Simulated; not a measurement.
# Monolayer In2Te5: surface electronic structure, part 2 of 4

How far below the vacuum do the levels of monolayer In2Te5 lie, and where along the normal do they sit? Spin–orbit coupling is left out of the bands unless a step names it.

DFT, LDA, plane-wave PAW, default files, scalar-relativistic.

So far, gap on the k-mesh (eV): step 3 (relaxation) 1.14.

## (4) Layer-resolved bands, DOS and potential

The main run: bands along the zone's path, the projected DOS and the planar potential.

input.yaml reads:

```yaml
crystal:
  lattice:
    - [4.348000367, 0.0, 0.0]
    - [2.17092822, 8.497128363, 0.0]
    - [0.0, 0.0, 19.0919423699]
  atoms:
    - { symbol: Te, position: [0.1650825431, 0.6925652599, 0.6031184588] }
    - { symbol: Te, position: [0.4125681268, 0.1991795382, 0.590109398] }
    - { symbol: In, position: [0.0134327974, 0.9972172411, 0.5592370011] }
    - { symbol: Te, position: [0.7062242973, 0.611981343, 0.5009264552] }
    - { symbol: In, position: [0.3987080197, 0.2268122488, 0.4427072345] }
    - { symbol: Te, position: [0.9995019001, 0.0248836203, 0.4118581438] }
    - { symbol: Te, position: [0.2454654586, 0.5314330737, 0.3988051007] }
kpoints:
  mp_grid: { grid: [6, 4, 1] }
scf:
  occupations: { method: fermi_dirac, width: 0.02 }
  n_extra_bands: 16
hamiltonian:
  xc: lda
  pseudopotentials: { kind: paw }
output:
  forces: true
  write_potential: true
  volumetric_format: []
  efg: { contact_densities: true }
  dos:
    projected: true
    de: 0.05
    e_range: [-30, 12]
    method: { smearing: { sigma: 0.12, scheme: gaussian } }
  eigenstates:
    kpoints:
      - [0.5, 0.0, 0.0]
      - [0.45833333, 0.0, 0.0]
      - [0.41666667, 0.0, 0.0]
      - [0.375, 0.0, 0.0]
      - [0.33333333, 0.0, 0.0]
      - [0.29166667, 0.0, 0.0]
      # [... 38 more points ...]
      - [0.4375, -0.4375, 0.0]
      - [0.46875, -0.46875, 0.0]
    e_range: [-8.0, 6.0]
    unfold:
      supercell_matrix: [[1, 0, 0], [0, 1, 0], [0, 0, 1]]
      layers:
        axis: 3
        edges: [0.189292, 0.432633, 0.463686, 0.538238, 0.565842, 0.812631]
```

The run is started by

```sh
> dft run input.yaml --threads 4 --pin off --max-ram 12288MiB --backend cpu --events-out ev --progress --plain --runs-dir out
```

Numbers of over 12 decimals in the logs are rounded to 6 here.

Output:

```text
[...]
Crystal: 7 atoms, lattice volume = 705.362 Å³
Basis set: ecut = 420 eV, 13773 PW (Γ)
Bands: 69, of which v1, the nominal top of the filled ones, is band 53 counted from 1 (52 counted from 0)
Symmetry: 1 space group operations
[...]
k-points: 14 of 24 (time reversal used)
[...]
SCF iter   1: F=—  HF=-45050.974961 eV  |F-HF|=—  |Δ(HF+E_count)|=         —  Δρ=3.29e-3  dr2=5.49e-2  ethr=1.77e-3  ⟨swp⟩=8.7  Hψ=4600  notcnv=0  defer=48
[...]
SCF iter   8: F=-45050.961755 eV  HF=-45050.961755 eV  |F-HF|=1.41e-8  |Δ(HF+E_count)|=   1.39e-7  Δρ=3.18e-6  dr2=9.74e-8  ethr=9.43e-11  ⟨swp⟩=19.8  Hψ=8474  notcnv=0
SCF 1 converged in 8 iterations: F = -45050.961755 eV  dr2 = 9.74e-8
[...]
SCF converged after 8 iterations
Free energy (F): -45050.961755 eV
[...]
Internal energy: -45050.961755 eV  (E = F + TS)
E sigma→0 (E₀):  -45050.961755 eV
Fermi energy:    -0.406450 eV
[...]
--- Forces (eV/Å), atoms counted from 1 ---
  atom   1  Te     0.00190193    -0.00916610     0.08193987
  atom   2  Te    -0.00057689    -0.01739537     0.09026873
  atom   3  In    -0.00012649     0.01739054     0.04648374
  atom   4  Te    -0.00379675     0.00173624     0.00454940
  atom   5  In    -0.00009503    -0.01753877    -0.04322087
  atom   6  Te    -0.00119470     0.01603885    -0.09366546
  atom   7  Te     0.00388690     0.00893926    -0.08635521
  max |Σ_I F_I| component: 4.64e-6 eV/Å
[...]
atom   1  Te V_zz =   +16.839129   η = 0.8852   by run symmetry: allowed
            electrostatic potential = -8637.201962 V   contact ρ = 1462975.748506 e/Å³
  atom   2  Te V_zz =   -10.705574   η = 0.8047   by run symmetry: allowed
            electrostatic potential = -8637.157266 V   contact ρ = 1462965.877769 e/Å³
  atom   3  In V_zz =    -7.791036   η = 0.1467   by run symmetry: allowed
            electrostatic potential = -7926.695681 V   contact ρ = 1128476.731327 e/Å³
  atom   4  Te V_zz =   -97.188950   η = 0.0379   by run symmetry: allowed
            electrostatic potential = -8636.801386 V   contact ρ = 1463037.173441 e/Å³
  atom   5  In V_zz =    -7.787638   η = 0.1497   by run symmetry: allowed
            electrostatic potential = -7926.695032 V   contact ρ = 1128476.734990 e/Å³
  atom   6  Te V_zz =   -10.723791   η = 0.8056   by run symmetry: allowed
            electrostatic potential = -8637.156358 V   contact ρ = 1462965.861247 e/Å³
  atom   7  Te V_zz =   +16.800882   η = 0.8927   by run symmetry: allowed
            electrostatic potential = -8637.200055 V   contact ρ = 1462975.745584 e/Å³
--- Band table (eV; the first three rows and the last of 14) ---
  k-point 0: bands = [... 49 lower, -1.8375, -1.7137, -1.5871, -1.3284, 0.1675, 0.3670, 0.3718, 1.1279, ... 12 higher]
  k-point 1: bands = [... 49 lower, -1.9306, -1.8474, -1.5163, -1.2105, 0.2003, 0.3243, 0.8798, 1.1223, ... 12 higher]
  k-point 2: bands = [... 49 lower, -2.0073, -1.8359, -1.4692, -0.9735, 0.2520, 0.2677, 1.1185, 1.2770, ... 12 higher]
  k-point 13: bands = [... 49 lower, -2.5937, -2.0654, -1.8166, -1.6930, 0.5545, 1.0393, 1.3753, 1.8961, ... 12 higher]
```

It took 1.7 min on 4 threads of Arm Neoverse V1, shared host; peak memory 2.3 GiB.

This step gave:

```yaml
free_energy: -45050.9618 eV
fermi_energy: -0.4065 eV
zero_of_energy: valence-band maximum
share_of_occupied_states_in_no_projected_shell: 0.0048 of the occupied states in the window
```

A(k,E), total over k along the path and E. Zero: valence-band maximum.

Ten even steps from '_' (0.07 eV⁻¹) to '@' (4.72 eV⁻¹), each cell a mean:
```
--++##%%####**********++--++##%%####******####%%%%%%%%##++--
==--==####++++****##@@%%----==####++++****++++******++======
++==++++##@@%%%%%%@@@@@@++==++++##@@%%%%%%%%@@%%##**++++++++
**++======++##%%####**++**++======++%%%%%%%%##++==++++++++**
====++====++--::::::::::====++==++++--::::::--==++++========
========--::::----------========--::::----------------======
==++****++==--------++++==++****++==::------++******##**++==
------==++**##++==++----------==++##**==++##**==--::::::----
..______....::========--..______....--++==::..____________..
________................________..............______________
....::--==============--....::--================--::........
****##**++++##%%%%%%##******##**++++##%%%%##**++****++++****
**********####******************######******##********##****
##****++++====****++++**##****++++==++****++======++++**####
==------==****++****++====------==****++******++++++++======
--------++==--------====------==++==--------==++++====------
--==++++--..__________..--==++==--..________..::--======----
::::..................::::::............................::::
....::------------------....::----------------====----::....
====--::............____==----::....................::--====
____________________________________________________________
____________________________________________________________
```
Columns: k along the path (Å⁻¹) from 0 to 2.77 (not evenly spaced); rows upwards: E (eV) from -7.13 to 6.14.

A(k,E), top over k along the path and E. Zero: valence-band maximum.

Ten even steps from '0' (0.02 eV⁻¹) to '9' (1.54 eV⁻¹), each cell a mean:
```
357776656654367776656677888853
334674456788334774555556655443
444579878899445579878888765444
654435777655654345777765444456
344444322222344444222234544433
443332222222443322222222333334
455554223355455553222346666654
333346644433333456645764222233
100011244333100011344210000001
000001111111000011111100000000
112344444333112344343333332111
666555799877666555899865555666
666668755666666678756677666666
776654455456776654455444556677
333335544543333345545555555443
332343222233322343222234443333
234321000001234321000011233322
211100001111211100001111111122
112333222332112333222333332211
332111111100332111111110012333
000000000000000000000000000000
000000000000000000000000000000
```
Columns: k along the path (Å⁻¹) from 0 to 2.77 (not evenly spaced); rows upwards: E (eV) from -7.13 to 6.14.

A(k,E), middle over k along the path and E. Zero: valence-band maximum.

Ten even steps from '0' (0.02 eV⁻¹) to '9' (0.87 eV⁻¹), each cell a mean:
```
244543222222344543222245555442
544563344444544553343334456655
665568788888665578787778986677
765446877766765456878886566677
566667422223566667423345665655
666543444444665543444443344566
456754444566457754444446788654
333467754443333467755776532233
000011244443000011243211000000
000011111122000011111111000000
112356544565112466444565321111
778754566655788754566556875556
776666665555776666666544468998
665444587555665444587543333566
433336888976433347888876555444
433466544577433466545677754444
668753100112678752100124567666
222111111122222111111111111222
123444444454123444444455554221
443222222101443222222211123444
000000000000000000000000000000
000000000000000000000000000000
```
Columns: k along the path (Å⁻¹) from 0 to 2.77 (not evenly spaced); rows upwards: E (eV) from -7.13 to 6.14.

Peaks of A(k,E) at the labelled points: for each region the eleven nearest the zero at most, each over 6 % of that point's highest, and the highest may be left out; weight and spread sum the levels within three half widths or 0.3 eV, so near peaks share levels. Peaks of the spectral function, the first 40 of 165 rows:

| point | weight on | E (eV) | A (1/eV) | weight near the peak | rms spread of levels (eV) |
| --- | --- | --- | --- | --- | --- |
| (½,0) | total | -3.83 | 2.159 | 2 | 0.229 |
| (½,0) | total | -3.11 | 2.291 | 2 | 0.212 |
| (½,0) | total | -2.71 | 2.407 | 2 | 0.212 |
| (½,0) | total | -1.97 | 4.403 | 4 | 0.178 |
| (½,0) | total | -1.67 | 4.374 | 5 | 0.336 |
| (½,0) | total | -0.81 | 3.763 | 3 | 0.154 |
| (½,0) | total | 1.55 | 2.095 | 2 | 0.242 |
| (½,0) | total | 2.03 | 2.504 | 3 | 0.336 |
| (½,0) | total | 2.33 | 2.54 | 3 | 0.352 |
| (½,0) | total | 2.89 | 2.594 | 3 | 0.347 |
| (½,0) | total | 3.17 | 2.573 | 2 | 0.16 |
| (½,0) | top | -3.83 | 0.512 | 0.494 | 0.228 |
| (½,0) | top | -3.11 | 0.697 | 0.599 | 0.212 |
| (½,0) | top | -2.71 | 0.715 | 0.599 | 0.212 |
| (½,0) | top | -1.97 | 1.489 | 1.391 | 0.179 |
| (½,0) | top | -1.67 | 1.486 | 1.493 | 0.253 |
| (½,0) | top | -0.81 | 1.27 | 0.86 | 0.113 |
| (½,0) | top | 1.55 | 0.666 | 0.666 | 0.242 |
| (½,0) | top | 2.03 | 0.839 | 0.98 | 0.33 |
| (½,0) | top | 2.33 | 0.803 | 0.93 | 0.345 |
| (½,0) | top | 2.89 | 0.727 | 0.869 | 0.354 |
| (½,0) | top | 3.17 | 0.743 | 0.555 | 0.16 |
| (½,0) | middle | -3.81 | 0.755 | 0.577 | 0.208 |
| (½,0) | middle | -3.11 | 0.437 | 0.381 | 0.211 |
| (½,0) | middle | -2.71 | 0.485 | 0.381 | 0.211 |
| (½,0) | middle | -1.97 | 0.707 | 0.594 | 0.171 |
| (½,0) | middle | -1.69 | 0.723 | 0.594 | 0.171 |
| (½,0) | middle | -1.09 | 1.078 | 0.828 | 0.226 |
| (½,0) | middle | 1.55 | 0.354 | 0.278 | 0.236 |
| (½,0) | middle | 2.35 | 0.48 | 0.624 | 0.34 |
| (½,0) | middle | 2.89 | 0.734 | 0.756 | 0.316 |
| (½,0) | middle | 3.15 | 0.649 | 0.567 | 0.158 |
| (½,0) | middle | 3.91 | 0.782 | 0.654 | 0.18 |
| Γ | total | -4.91 | 1.885 | 2 | 0.266 |
| Γ | total | -2.89 | 3.713 | 3 | 0.222 |
| Γ | total | -2.43 | 2.733 | 4 | 0.403 |
| Γ | total | -1.81 | 4.665 | 3 | 0.09 |
| Γ | total | -0.75 | 4.867 | 5 | 0.254 |
| Γ | total | 1.31 | 4.319 | 3 | 0.095 |
| Γ | total | 2.09 | 2.134 | 1 | 0 |

The DOS has structure finer than the step of the table below, so its rows give means over 1 eV, whole bins alone (the curve runs from -16.4 to 5.69 eV). Peaks (eV: height): total -14.4: 64.4, -10.4: 12.0, -0.9: 9.65, 4.5: 9.53; Te 5p -3.8: 5.96, -1.7: 6.07, -0.9: 9.06, 2.1: 5.79; Te 5s -12.1: 2.38, -11.6: 2.98, -10.4: 9.68, -9.8: 2.50; In 5p -10.4: 1.58, 3.2: 3.20, 3.9: 3.71, 4.5: 4.37; In 5s -11.4: 0.475, -5.5: 2.52, 2.0: 2.15.

DOS against E, zero at the valence-band maximum; means over each step; values in states/eV/cell:

| E (eV) | total | Te 5p | Te 5s | In 5p | In 5s | In 4d |
| --- | --- | --- | --- | --- | --- | --- |
| -15 | 4.39 | 0.0258 | 0.0927 | 0.0114 | 0.00151 | 4.25 |
| -14 | 15.6 | 0.0552 | 0.0891 | 0.0118 | 0.00321 | 15.4 |
| -13 | 0.0129 | 6.1e-4 | 0.0108 | 5.8e-4 | 6.7e-4 | 2.2e-4 |
| -12 | 1.80 | 0.123 | 1.43 | 0.114 | 0.103 | 0.0244 |
| -11 | 3.80 | 0.194 | 2.87 | 0.397 | 0.242 | 0.0812 |
| -10 | 3.39 | 0.106 | 2.77 | 0.370 | 0.0442 | 0.0961 |
| -9 | 1.000 | 0.0617 | 0.876 | 0.0329 | 0.0204 | 0.00611 |
| -8 | 0.00101 | 5.6e-5 | 8.9e-4 | 3.5e-5 | 2.0e-5 | 0 |
| -7 | 0 | 0 | 0 | 0 | 0 | 0 |
| -6 | 0.804 | 0.339 | 0.0409 | 0.0243 | 0.392 | 0.00178 |
| -5 | 3.20 | 1.37 | 0.389 | 0.0719 | 1.35 | 0.00624 |
| -4 | 2.49 | 2.21 | 0.0921 | 0.169 | 0.00342 | 0.00239 |
| -3 | 4.54 | 3.44 | 0.106 | 0.843 | 0.0895 | 0.00772 |
| -2 | 5.96 | 4.70 | 0.136 | 0.985 | 0.0576 | 0.0236 |
| -1 | 7.05 | 6.42 | 0.149 | 0.337 | 0.0394 | 0.0238 |
| 0 | 1.96 | 1.75 | 0.0926 | 0.0489 | 0.0357 | 0.00375 |
| 1 | 0.899 | 0.557 | 0.0378 | 0.0740 | 0.190 | 4.6e-4 |
| 2 | 6.00 | 4.12 | 0.137 | 0.308 | 1.17 | 0.00437 |
| 3 | 3.45 | 1.34 | 0.231 | 1.40 | 0.111 | 0.00297 |
| 4 | 5.39 | 1.26 | 0.170 | 2.83 | 0.0307 | 0.00368 |
| 5 | 6.65 | 0.896 | 0.105 | 1.93 | 0.0121 | 0.00265 |

Simulated valence spectra by photon energy, shown to 13 eV, since a deeper line would dwarf them at some energies; the 100 % can be that line's tail at the edge; this run's widths, added to any smearing of the DOS itself: Gaussian 0.15 eV, Lorentzian 0.05 eV plus 0.05 an eV of depth. The intensity by binding energy, zero at the valence-band maximum; values in % of the maximum within 13 eV:

| binding energy (eV) | 21.2 eV | 150 eV | 1253.6 eV | 1486.7 eV | 5414.7 eV |
| --- | --- | --- | --- | --- | --- |
| -1 | 0.833 | 0.670 | 1.59 | 1.51 | 1.04 |
| 0 | 10.8 | 6.27 | 11.9 | 11.9 | 10.2 |
| 1 | 96.6 | 49.2 | 96.7 | 96.7 | 83.4 |
| 2 | 60.1 | 32.8 | 63.0 | 62.9 | 54.2 |
| 3 | 51.5 | 29.3 | 54.7 | 54.7 | 47.7 |
| 4 | 29.1 | 18.0 | 32.3 | 32.2 | 28.4 |
| 5 | 17.9 | 36.6 | 39.0 | 39.0 | 41.5 |
| 6 | 3.56 | 7.37 | 9.49 | 9.27 | 8.57 |
| 7 | 0.775 | 2.84 | 5.11 | 4.78 | 3.39 |
| 8 | 0.546 | 5.03 | 7.49 | 7.05 | 5.57 |
| 9 | 1.57 | 28.7 | 27.2 | 26.7 | 29.2 |
| 10 | 2.50 | 51.4 | 49.0 | 48.1 | 51.8 |
| 11 | 2.82 | 62.6 | 62.9 | 61.3 | 63.7 |
| 12 | - | 32.9 | 49.6 | 46.5 | 36.1 |

Maxima picked by a test of local sharpness, so broad peaks and shoulders can be missing; peaks within 0.45 eV of a curve's cut are left out. Valence peaks, by row, the first 40 of 49 rows:

| photon energy (eV) | binding energy (eV) | height (% of the maximum within 13 eV) | main shell | its share (%) |
| --- | --- | --- | --- | --- |
| 21.2 | 10.53 | 4.634 | Te 5p | 48.68 |
| 21.2 | 5.283 | 21.11 | Te 5p | 98.14 |
| 21.2 | 3.783 | 43.25 | Te 5p | 97.72 |
| 21.2 | 2.933 | 52.12 | Te 5p | 94.81 |
| 21.2 | 2.433 | 56.4 | Te 5p | 93.43 |
| 21.2 | 1.683 | 74.01 | Te 5p | 95.75 |
| 21.2 | 0.933 | 100 | Te 5p | 99.07 |
| 21.2 | 0.383 | 63.46 | Te 5p | 99.11 |
| 150 | 14.38 | 55.75 | In 4d | 90.33 |
| 150 | 10.48 | 100 | Te 5s | 94.81 |
| 150 | 9.033 | 28.99 | Te 5s | 94.56 |
| 150 | 5.283 | 42.73 | In 5s | 56.17 |
| 150 | 3.833 | 25.73 | Te 5p | 75.27 |
| 150 | 2.933 | 29.63 | Te 5p | 76.57 |
| 150 | 2.433 | 32.28 | Te 5p | 75.17 |
| 150 | 1.683 | 39.46 | Te 5p | 82.8 |
| 150 | 0.883 | 51.23 | Te 5p | 89 |
| 150 | 0.383 | 36.63 | Te 5p | 78.93 |
| 1254 | 14.38 | 872.9 | In 4d | 99.49 |
| 1254 | 10.48 | 91.59 | Te 5s | 74.54 |
| 1254 | 9.033 | 27.48 | Te 5s | 72.52 |
| 1254 | 5.283 | 45.38 | Te 5p | 42.86 |
| 1254 | 3.833 | 46.61 | Te 5p | 85.35 |
| 1254 | 2.933 | 55.3 | Te 5p | 84.06 |
| 1254 | 2.433 | 60.32 | Te 5p | 82.05 |
| 1254 | 1.683 | 76.74 | Te 5p | 86.68 |
| 1254 | 0.933 | 100 | Te 5p | 92.97 |
| 1254 | 0.383 | 66.57 | Te 5p | 88.82 |
| 1487 | 14.38 | 758 | In 4d | 99.4 |
| 1487 | 12.23 | 48.16 | In 4d | 55.67 |
| 1487 | 10.48 | 90.23 | Te 5s | 76.69 |
| 1487 | 9.033 | 27 | Te 5s | 74.82 |
| 1487 | 5.283 | 45.42 | Te 5p | 42.95 |
| 1487 | 3.833 | 46.57 | Te 5p | 85.67 |
| 1487 | 2.933 | 55.26 | Te 5p | 84.37 |
| 1487 | 2.433 | 60.23 | Te 5p | 82.41 |
| 1487 | 1.683 | 76.58 | Te 5p | 87.1 |
| 1487 | 0.933 | 100 | Te 5p | 93.23 |
| 1487 | 0.383 | 66.63 | Te 5p | 89.01 |
| 5415 | 14.38 | 175.6 | In 4d | 96.85 |

From the valence-band maximum. Planar mean, electrostatic potential against z:

| z (Å) | planar mean, electrostatic potential (eV) |
| --- | --- |
| 0.0 | 5.20 |
| 0.5 | 5.20 |
| 1.0 | 5.20 |
| 1.5 | 5.20 |
| 2.0 | 5.20 |
| 2.5 | 5.20 |
| 3.0 | 5.20 |
| 3.5 | 5.20 |
| 4.0 | 5.20 |
| 4.5 | 5.19 |
| 5.0 | 5.18 |
| 5.5 | 5.11 |
| 6.0 | 4.85 |
| 6.5 | 3.77 |
| 7.0 | 0.751 |
| 7.5 | 0.498 |
| 8.0 | -1.85 |
| 8.5 | -3.99 |
| 9.0 | -1.56 |
| 9.5 | 1.63 |
| 10.0 | -0.581 |
| 10.5 | -3.59 |
| 11.0 | -2.89 |
| 11.5 | 0.471 |
| 12.0 | 0.317 |
| 12.5 | 3.16 |
| 13.0 | 4.70 |
| 13.5 | 5.07 |
| 14.0 | 5.17 |
| 14.5 | 5.19 |
| 15.0 | 5.20 |
| 15.5 | 5.20 |
| 16.0 | 5.20 |
| 16.5 | 5.20 |
| 17.0 | 5.20 |
| 17.5 | 5.20 |
| 18.0 | 5.20 |
| 18.5 | 5.20 |

Window up to 5.7 eV. Shell moments, by row:

| element | shell | occupied states an atom | centre of occupied part (eV) | rms width of occupied part (eV) | centre up to the window's top (eV) | rms width up to the window's top (eV) |
| --- | --- | --- | --- | --- | --- | --- |
| Te | 5s | 1.83 | -9.902 | 2.598 | -8.98 | 4.203 |
| Te | 5p | 4.159 | -2.416 | 2.052 | -0.95 | 2.967 |
| In | 5s | 1.189 | -5.977 | 2.601 | -2.877 | 4.399 |
| In | 5p | 1.708 | -4.736 | 3.858 | 1.008 | 4.747 |
| In | 4d | 9.989 | -14.32 | 0.8285 | -14.3 | 0.9531 |

Recipe: projected DOS times atomic cross section and asymmetry factor (linear light, 0° from the polarisation), occupied states only, Fermi edge at 20 K, a Lorentzian width of 0.05 eV growing by 0.05 eV per eV of binding energy, and a resolution of 0.15 eV. Each atom is damped by exp[−depth/(λ cos θ)], θ = 0° from the normal, λ from the universal curve. Curves are cut 10 eV under the photon energy, above any shell that the free atom's threshold puts out of reach, or at the lower edge of the window: 11.2 eV at 21.2 eV, 16.4 eV at 150 eV, 16.4 eV at 1253.6 eV, 16.4 eV at 1486.7 eV and 16.4 eV at 5414.7 eV. Matrix elements of the solid and inelastic losses aren't modelled, nor non-dipole terms, which matter above 3 keV.

How the area divides among the shells (%):

| shell | 21.2 eV | 150 eV | 1253.6 eV | 1486.7 eV | 5414.7 eV |
| --- | --- | --- | --- | --- | --- |
| Te 5s | 0.4 | 48.8 | 10.0 | 11.2 | 30.5 |
| Te 5p | 95.7 | 27.0 | 15.6 | 17.2 | 30.9 |
| In 5s | 0.0 | 7.7 | 1.5 | 1.7 | 4.6 |
| In 5p | 3.9 | 1.7 | 1.0 | 1.1 | 1.8 |
| In 4d | 0.0 | 14.7 | 71.9 | 68.8 | 32.2 |

Cross sections used, in Mb an electron:

| shell | 21.2 eV | 150 eV | 1253.6 eV | 1486.7 eV | 5414.7 eV |
| --- | --- | --- | --- | --- | --- |
| Te 5s | 0.034 | 0.027 | 0.0011 | 8.4e-4 | 7.4e-5 |
| Te 5p | 1.4 | 0.013 | 8.5e-4 | 6.2e-4 | 3.9e-5 |
| In 5s | 0.0079 | 0.016 | 6.7e-4 | 5.0e-4 | 4.3e-5 |
| In 5p | 0.37 | 0.0050 | 3.3e-4 | 2.4e-4 | 1.4e-5 |
| In 4d | - | 0.037 | 0.0048 | 0.0031 | 5.7e-5 |

(Part 2 of 4 ends here.)

[Logs are printed without paths, hosts, clocks, repeated set-up lines and the standing remarks that a program may print on its own settings, such as how far it seeks lower states.]

[Hosts, paths, dates, database ids (printed as entryN), source tags and the programs' standing remarks are cut or masked in the printed files.]

[Maps of the electrostatic potential energy from the program leave out the sawtooth potential of an applied field or a dipole correction, so their vacuum need not be flat; work functions include it.]
